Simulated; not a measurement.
The system is GaN (Fm-3m), space group Fm-3m.

```
Ga N
1.0
     0.00000    2.09056    2.09056
     2.09056    0.00000    2.09056
     2.09056    2.09056    0.00000
Ga N
1 1
Cartesian
  0.0000 0.0000 0.0000
  2.0906 2.0906 2.0906
```

Computed with an electronic-structure code: DFT LDA, scalar-relativistic, plane waves, PAW; PAW set soft_1. Run with cutoff 420 eV, 8×8×8 k-mesh, 2×2×2 q-mesh, fixed occupations, PAW set soft 1. The PAW files were made for PBE and serve the other functionals too.

Question: What does the calculation give for the static dielectric tensor (ions relaxed, fixed cell)?

Cubic symmetry reduces a second-rank tensor to one number. Polar modes add to the electronic screening, so the static value lies above ε∞ (7.92 on average), here by 43.96. The static dielectric tensor (ions relaxed, fixed cell) is isotropic, 51.88.

Static dielectric tensor (ions relaxed, fixed cell):

```
51.88  0.00  0.00
 0.00 51.88  0.00
 0.00  0.00 51.88
```

Cost of the run (DFPT phonons, LDA, GaN, 2 atoms, k-mesh 8×8×8, cutoff 420 eV, q-mesh 2×2×2): 14 s of wall time on 4 threads of Arm Neoverse V1, shared host.

[Logs are printed without paths, hosts, clocks, repeated set-up lines and the standing remarks that a program may print on its own settings, such as how far it seeks lower states.]

[Hosts, paths, dates, database ids (printed as entryN), source tags and the programs' standing remarks are cut or masked in the printed files.]
